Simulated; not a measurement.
# BaIrO3 (Pm-3m): following an unstable mode, part 2 of 3

Wanted: the energy along a soft mode of BaIrO3 (Pm-3m) and the structure at the end.

DFT PBEsol, scalar-relativistic, plane waves, PAW; PAW set soft_1.

So far, highest frequency on the path or at a solved wavevector (cm⁻¹): step 2 (response at finite wavevector) 719. Also lowest frequency on the path (cm⁻¹): step 2 -191.

## Step 4: The mode frozen in, largest atomic shift 0.32 Å

The atoms are moved along the unstable eigenvector, the largest shift by 0.32 Å, with the cell fixed.

Contents of input.yaml:

```yaml
crystal:
  lattice:
    - [4.0010295742, 4.0010295742, 0.0]
    - [4.0010295742, 0.0, 4.0010295742]
    - [4.0010295742, 0.0, -4.0010295742]
  atoms:
    - { symbol: Ba, position: [0.5, 0.25, 0.75] }
    - { symbol: Ba, position: [0.5, 0.75, 0.25] }
    - { symbol: Ir, position: [0.0, 0.0, 0.0] }
    - { symbol: Ir, position: [0.0, 0.5, 0.5] }
    - { symbol: O, position: [0.0, 0.25, 0.25] }
    - { symbol: O, position: [0.0, 0.75, 0.75] }
    - { symbol: O, position: [0.5, 0.7899897069, 0.7100102931] }
    - { symbol: O, position: [0.5, 0.2100102931, 0.2899897069] }
    - { symbol: O, position: [-0.0799794138, 0.2899897069, 0.7899897069] }
    - { symbol: O, position: [0.0799794138, 0.7100102931, 0.2100102931] }
kpoints:
  mp_grid: { grid: [10, 10, 10] }
hamiltonian:
  xc: pbesol
  pseudopotentials: { kind: paw, paw: { folder: soft_1 }, xc_functional: pbe }
scf:
  occupations: { method: methfessel_paxton, width: 0.2 }
output:
  forces: true
  stress: true
  eigenvalues: true
```

The run is started by

```bash
$ dft run input.yaml --threads 4 --pin off --max-ram 10240MiB --backend cpu --events-out ev --progress --plain --runs-dir out
```

Numbers of over 12 decimals in the logs are rounded to 6 here.

Log:

```text
[...]
Crystal: 10 atoms, lattice volume = 128.099 Å³
Basis set: ecut = 420 eV, 2445 PW (Γ), exchange–correlation on 80×80×80 points (8 copies of the dense FFT grid, shifted against one another)
Bands: 55, of which v1, the nominal top of the filled ones, is band 45 counted from 1 (44 counted from 0)
Symmetry: 16 space group operations
[...]
k-points: 102 of 1000
[...]
k-point 0: bands = [... 41 lower, 11.7348, 11.7348, 13.1553, 13.5609, 14.4900, 14.4900, 14.8858, 17.1914, ... 6 higher]
  k-point 1: bands = [... 41 lower, 11.7193, 11.7813, 13.3629, 13.7819, 14.4270, 14.4297, 14.8584, 17.3220, ... 6 higher]
  k-point 2: bands = [... 41 lower, 11.8644, 11.9218, 13.7574, 14.2405, 14.2497, 14.3432, 14.8628, 17.6888, ... 6 higher]
  k-point 101: bands = [... 41 lower, 13.0269, 13.3679, 13.3679, 13.8301, 13.8301, 14.4863, 14.5352, 16.1792, ... 6 higher]
[key lines of the parts left out:]
SCF converged after 9 iterations
Free energy (F): -38692.242101 eV
Fermi energy:    13.764669 eV
P = ⅓ Tr σ = 0.4153 GPa (4.153 kbar)
```

It took 6.6 s on 4 threads of Intel Xeon Platinum 8559C (Emerald Rapids), shared host; peak memory 0.91 GiB.

Numbers from this step:

```
pressure                         : 0.4153 GPa
energy from the undistorted cell : -21.30 meV/atom
```

The energy, extrapolated to zero smearing, is -21.30 meV/atom against the undistorted cell.

The run ends at a pressure of 0.42 GPa, with forces up to 0.017 eV/Å.

## Step 5: Energy along the mode, all amplitudes (two of the runs are shown above)

An imaginary frequency means negative curvature, so the energy should fall and then rise again as anharmonic terms take over.

Numbers from this step:

```
depth at the lowest point sampled  : 21.30 meV/atom
largest atomic shift at that point : 0.32 Å
```

Energy from the parent against largest atomic shift:

| largest atomic shift (Å) | energy from the parent (meV/atom) |
| --- | --- |
| 0.000 | 0 |
| 0.040 | -0.692 |
| 0.080 | -2.70 |
| 0.140 | -7.65 |
| 0.220 | -15.6 |
| 0.320 | -21.3 |
| 0.450 | -7.25 |
| 0.600 | 63.9 |

Displacement at unit largest shift by atom:

| atom | x (Å) | y (Å) | z (Å) | size |
| --- | --- | --- | --- | --- |
| Ba1 | 0.00 | 0.00 | 0.00 | 0.00 |
| Ba2 | 0.00 | 0.00 | 0.00 | 0.00 |
| Ir3 | 0.00 | 0.00 | 0.00 | 0.00 |
| Ir4 | 0.00 | 0.00 | 0.00 | 0.00 |
| O5 | 0.00 | 0.00 | 0.00 | 0.00 |
| O6 | 0.00 | 0.00 | 0.00 | 0.00 |
| O7 | 0.00 | 0.00 | 1.00 | 1.00 |
| O8 | 0.00 | 0.00 | -1.00 | 1.00 |
| O9 | 0.00 | -1.00 | 0.00 | 1.00 |
| O10 | 0.00 | 1.00 | 0.00 | 1.00 |

The lowest of the steps tried is at 0.32 Å, 21.3 meV/atom below the parent; the bottom of the well need not coincide with a step.

## Step 6: Relaxing from the distorted cell

Starting from the lowest point found, all atoms and the cell are let go, so that strain and other modes of the same symmetry can join in.

Edit input.yaml of step 4 so:

```diff
@@ -27 +27,6 @@
   eigenvalues: true
+relax:
+  adjacent_minimum: "off"
+  f_tol: 0.002
+  max_steps: 120
+  cell: { stress_tol: 0.03 }
```

Log:

```text
[...]
Crystal: 10 atoms, lattice volume = 128.099 Å³
Basis set: ecut = 420 eV, 2445 PW (Γ), exchange–correlation on 80×80×80 points (8 copies of the dense FFT grid, shifted against one another)
Bands: 55, of which v1, the nominal top of the filled ones, is band 45 counted from 1 (44 counted from 0)
Symmetry: 16 space group operations
[...]
k-points: 102 of 1000
[...]
SCF iter   1: F=—  HF=-38695.879719 eV  |F-HF|=—  |Δ(HF+E_count)|=         —  Δρ=8.94e-2  dr2=1.14e1  ethr=3.10e-3  ⟨swp⟩=9.9  Hψ=25395  notcnv=0
[...]
SCF iter   9: F=-38692.242101 eV  HF=-38692.242101 eV  |F-HF|=1.56e-8  |Δ(HF+E_count)|=   9.05e-8  S|Δr|=    0.00e0  Δρ=4.82e-6  dr2=4.42e-8  ethr=1.11e-10  ⟨swp⟩=13.7  Hψ=28767  notcnv=0
SCF 1 converged in 9 iterations: F = -38692.242101 eV  dr2 = 4.42e-8
[...]
relax step   1: F+E_penalty+E_count = -38692.24210074 eV  Δ(F+E_penalty+E_count) = +0.000e0 eV  max|allowed force component| = 1.664e-2 eV/Å  Δτ_max = 0.0000 Å  P = +0.415 GPa  Ω = 128.099 Å³  (9 SCF iters, dr2 threshold 1.00e-7 eV, accepted)
Crystal: 10 atoms, lattice volume = 128.434 Å³
Basis set: ecut = 420 eV, 2549 PW (Γ), exchange–correlation on 80×80×80 points (8 copies of the dense FFT grid, shifted against one another)
[...]
iter 1 solved again at ethr=3.18e-7 eV; its pass at ethr=3.10e-3 eV (dr2=2.86e-4 eV) is discarded
[...]
SCF iter   4: F=-38692.241808 eV  HF=-38692.241809 eV  |F-HF|=4.36e-7  |Δ(HF+E_count)|=   2.23e-6  S|Δr|=    0.00e0  Δρ=1.67e-5  dr2=6.83e-7  ethr=7.79e-10  ⟨swp⟩=3.7  Hψ=21243  notcnv=0
SCF 2 converged in 4 iterations: F = -38692.241808 eV  dr2 = 6.83e-7
relax step   2: F+E_penalty+E_count = -38692.24180839 eV  Δ(F+E_penalty+E_count) = +2.923e-4 eV  max|allowed force component| = 1.183e-2 eV/Å  Δτ_max = 0.0011 Å  P = -0.070 GPa  Ω = 128.434 Å³  energy of the carried Pulay correction = -8.439e-4 eV  (4 SCF iters, dr2 threshold 7.01e-7 eV, accepted)
Crystal: 10 atoms, lattice volume = 128.422 Å³
Basis set: ecut = 420 eV, 2533 PW (Γ), exchange–correlation on 80×80×80 points (8 copies of the dense FFT grid, shifted against one another)
[...]
SCF iter   5: F=-38692.241970 eV  HF=-38692.241970 eV  |F-HF|=1.97e-9  |Δ(HF+E_count)|=   8.61e-8  S|Δr|=    0.00e0  Δρ=3.85e-6  dr2=2.24e-8  ethr=1.83e-10  ⟨swp⟩=4.9  Hψ=19304  notcnv=0
the search or the solves at the SCF's close seem to have found levels that the self-consistency loop had missed (the run counts 1). By its estimate they hold under 1e-12 electrons; where the run keeps them, the occupations were computed again with them
SCF 3 converged in 5 iterations: F = -38692.241970 eV  dr2 = 2.24e-8
relax step   3: F+E_penalty+E_count = -38692.24196964 eV  Δ(F+E_penalty+E_count) = -1.613e-4 eV  max|allowed force component| = 3.406e-3 eV/Å  Δτ_max = 0.0022 Å  P = -0.042 GPa  Ω = 128.422 Å³  energy of the carried Pulay correction = -8.129e-4 eV  (5 SCF iters, dr2 threshold 1.65e-7 eV, accepted)
[...]
relax step   4: F+E_penalty+E_count = -38692.24206194 eV  Δ(F+E_penalty+E_count) = -9.230e-5 eV  max|allowed force component| = 1.817e-3 eV/Å  Δτ_max = 0.0010 Å  P = -0.009 GPa  Ω = 128.408 Å³  energy of the carried Pulay correction = -7.771e-4 eV  (5 SCF iters, dr2 threshold 6.49e-8 eV, accepted)
[...]
relax step   5: F+E_penalty+E_count = -38692.24208121 eV  Δ(F+E_penalty+E_count) = -1.927e-5 eV  max|allowed force component| = 8.771e-4 eV/Å  Δτ_max = 0.0012 Å  P = +0.002 GPa  Ω = 128.404 Å³  energy of the carried Pulay correction = -7.694e-4 eV  (6 SCF iters, dr2 threshold 5.61e-9 eV, accepted)
[...]
SCF iter   5: F=-38692.242862 eV  HF=-38692.242862 eV  |F-HF|=1.46e-11  |Δ(HF+E_count)|=  7.28e-11  S|Δr|=    0.00e0  Δρ=6.06e-8  dr2=7.07e-12  ethr=1.00e-12  ⟨swp⟩=4.1  Hψ=17063  notcnv=0
SCF 6 converged in 5 iterations: F = -38692.242862 eV  dr2 = 7.07e-12
relax step   6: F+E_penalty+E_count = -38692.24286185 eV  Δ(F+E_penalty+E_count) = -7.806e-4 eV  max|allowed force component| = 8.659e-4 eV/Å  Δτ_max = 0.0000 Å  P = +0.011 GPa  Ω = 128.404 Å³  stress off target by 2.34e-2 GPa  SCF on the basis re-selected at this cell (its energy is not comparable with the rows above)  (5 SCF iters)
basis re-selected at this cell: Δ(F+E_penalty+E_count) = -7.806e-4 eV, ΔP = +0.009 GPa vs the last step (what re-selecting the basis moved, of the pressure what is left beyond the Pulay correction that the steps carried, after the strain that the cell walked since its last selection, with what the two solves' SCF thresholds leave and, on support functions, any second-order correction that the steps lacked; it is no m [...]
SCF converged after 5 iterations
[...]
Free energy (F): -38692.242862 eV
[...]
Internal energy: -38692.235395 eV  (E = F + TS)
E sigma→0 (E₀):  -38692.240995 eV
Entropy (-TS):   -0.007466 eV (-0.747 meV/atom)
Fermi energy:    13.715901 eV
[...]
--- Forces (eV/Å), atoms counted from 1 ---
  atom   1  Ba    -0.00000000     0.00000000     0.00000000
  atom   2  Ba    -0.00000000    -0.00000000     0.00000000
  atom   3  Ir     0.00000000     0.00000000     0.00000000
  atom   4  Ir     0.00000000     0.00000000     0.00000000
  atom   5  O      0.00000000    -0.00000000    -0.00000000
  atom   6  O      0.00000000     0.00000000     0.00000000
  atom   7  O      0.00000000     0.00000000     0.00086588
  atom   8  O      0.00000000     0.00000000    -0.00086588
  atom   9  O      0.00000000    -0.00086588     0.00000000
  atom  10  O      0.00000000     0.00086588     0.00000000
  max |Σ_I F_I| component: 5.20e-18 eV/Å
--- Stress (GPa, compression-positive) ---
       -0.012703       0.000000       0.000000
        0.000000       0.023436       0.000000
        0.000000       0.000000       0.023436
  P = ⅓ Tr σ = 0.0114 GPa (0.114 kbar)
--- Band table (eV; the first three rows and the last of 102) ---
  k-point 0: bands = [... 41 lower, 11.6941, 11.6941, 13.0867, 13.5184, 14.4375, 14.4375, 14.8239, 17.1626, ... 6 higher]
  k-point 1: bands = [... 41 lower, 11.6797, 11.7419, 13.2944, 13.7386, 14.3749, 14.3775, 14.7966, 17.2925, ... 6 higher]
  k-point 2: bands = [... 41 lower, 11.8225, 11.8817, 13.6903, 14.1892, 14.1981, 14.2982, 14.7987, 17.6573, ... 6 higher]
  k-point 101: bands = [... 41 lower, 12.9588, 13.3148, 13.3148, 13.7861, 13.7861, 14.4217, 14.5013, 16.1092, ... 6 higher]
--- Relaxed structure (5 steps of the walk, 5 accepted, 1 SCFs on fresh bases) ---
  F+E_penalty+E_count = -38692.24286185 eV   max|allowed force component| = 8.659e-4 eV/Å   (the final SCF, on the basis selected at the relaxed cell)
  cell:  # Å, volume = 128.4044 Å³
    - [3.997024, 4.007806, 0.0]
    - [3.997024, 0, 4.007806]
    - [3.997024, 0, -4.007806]
  atoms:
    - { symbol: Ba, position: [0.5, 0.25, 0.75] }
    - { symbol: Ba, position: [0.5, 0.75, 0.25] }
    - { symbol: Ir, position: [0, 0, 0] }
    - { symbol: Ir, position: [0, 0.5, 0.5] }
    - { symbol: O, position: [0, 0.25, 0.25] }
    - { symbol: O, position: [0, 0.75, 0.75] }
    - { symbol: O, position: [0.5, 0.790371, 0.709629] }
    - { symbol: O, position: [0.5, 0.209629, 0.290371] }
    - { symbol: O, position: [-0.080741, 0.290371, 0.790371] }
    - { symbol: O, position: [0.080741, 0.709629, 0.209629] }
```

The job ended after 31 s (4 threads; peak memory 0.94 GiB).

Step by step:

| step | energy less that of the first step (eV) | largest force component (eV/Å) | pressure (GPa) | volume (Å³) |
| --- | --- | --- | --- | --- |
| 1 | 0.0000 | 0.0166 | 0.42 | 128.10 |
| 2 | 0.0003 | 0.0118 | -0.07 | 128.43 |
| 3 | 0.0001 | 0.0034 | -0.04 | 128.42 |
| 4 | 0.0000 | 0.0018 | -0.01 | 128.41 |
| 5 | 0.0000 | 0.0009 | 0.00 | 128.40 |
| 6* | -0.0008 | 0.0009 | 0.01 | 128.40 |

Relaxation steps marked * repeat the geometry before them on a plane-wave basis chosen anew for their cell, so energy and pressure can jump there.

Forces are held to the 16 operations that the run works with; a distortion that breaks them can't arise in this run.

| conventional cell, symmetrised | before | after | change |
| --- | --- | --- | --- |
| a (Å) | 5.658 | 5.668 | +0.2 % |
| b (Å) | 5.658 | 5.668 | +0.2 % |
| c (Å) | 8.002 | 7.994 | -0.1 % |
| volume (Å³/atom) | 12.81 | 12.84 | +0.2 % |

Numbers from this step:

* pressure: 0.01139 GPa
* volume per atom: 12.84 Å³

The distorted start has space group I4/mcm; the relaxation ends in I4/mcm.

## Step 7: The new phase in its own primitive cell

The relaxed structure is symmetrised, reduced to its primitive cell and relaxed tightly, as its phonons need.

input.yaml, the sections that differ from step 6:

```yaml
crystal:
  lattice:
    - [-2.8339465991, 2.8339465991, 3.9970237157]
    - [2.8339465991, -2.8339465991, 3.9970237157]
    - [2.8339465991, 2.8339465991, -3.9970237157]
  atoms:
    - { symbol: Ba, position: [0.25, 0.75, 0.5] }
    - { symbol: Ba, position: [0.75, 0.25, 0.5] }
    - { symbol: Ir, position: [0.0, 0.0, 0.0] }
    - { symbol: Ir, position: [0.5, 0.5, 0.0] }
    - { symbol: O, position: [0.75, 0.75, 0.0] }
    - { symbol: O, position: [0.25, 0.25, 0.0] }
    - { symbol: O, position: [0.2903706066, 0.7903706066, 0.0807412132] }
    - { symbol: O, position: [0.7096293934, 0.2096293934, 0.9192587868] }
    - { symbol: O, position: [0.2096293934, 0.2903706066, 0.5] }
    - { symbol: O, position: [0.7903706066, 0.7096293934, 0.5] }
relax:
  adjacent_minimum: "off"
  f_tol: 0.001
  max_steps: 60
  cell: { stress_tol: 0.01 }
# kpoints, hamiltonian, scf, output: as in step 6
```

Log:

```text
[...]
Crystal: 10 atoms, lattice volume = 128.404 Å³
Basis set: ecut = 420 eV, 2525 PW (Γ), exchange–correlation on 80×80×80 points (8 copies of the dense FFT grid, shifted against one another)
Bands: 55, of which v1, the nominal top of the filled ones, is band 45 counted from 1 (44 counted from 0)
Symmetry: 16 space group operations
[...]
k-points: 102 of 1000
[...]
- { symbol: Ir, position: [0, 0, 0] }
    - { symbol: Ir, position: [0.500000, 0.500000, 0] }
    - { symbol: O, position: [0.750000, 0.750000, 0] }
    - { symbol: O, position: [0.250000, 0.250000, 0] }
    - { symbol: O, position: [0.290392, 0.790392, 0.080783] }
    - { symbol: O, position: [0.709608, 0.209608, 0.919217] }
    - { symbol: O, position: [0.209608, 0.290392, 0.500000] }
    - { symbol: O, position: [0.790392, 0.709608, 0.500000] }
[key lines of the parts left out:]
SCF converged after 4 iterations
Free energy (F): -38692.242866 eV
Fermi energy:    13.713962 eV
P = ⅓ Tr σ = -0.0032 GPa (-0.032 kbar)
```

It took 21 s on 4 threads; peak memory 0.94 GiB; 84 s of CPU time.

Little changed from the start: no atom moved by 0.005 Å and no cell edge by 0.1 %.

Numbers from this step:

```
pressure : -0.003249 GPa
```

The largest force component left is 0.19 meV/Å and the pressure is -0.003 GPa, within the tolerances set. The cell now holds 12.84 Å³/atom.

(Part 2 of 3 ends here.)

[Logs are printed without paths, hosts, clocks, repeated set-up lines and the standing remarks that a program may print on its own settings, such as how far it seeks lower states.]

[Hosts, paths, dates, database ids (printed as entryN), source tags and the programs' standing remarks are cut or masked in the printed files.]
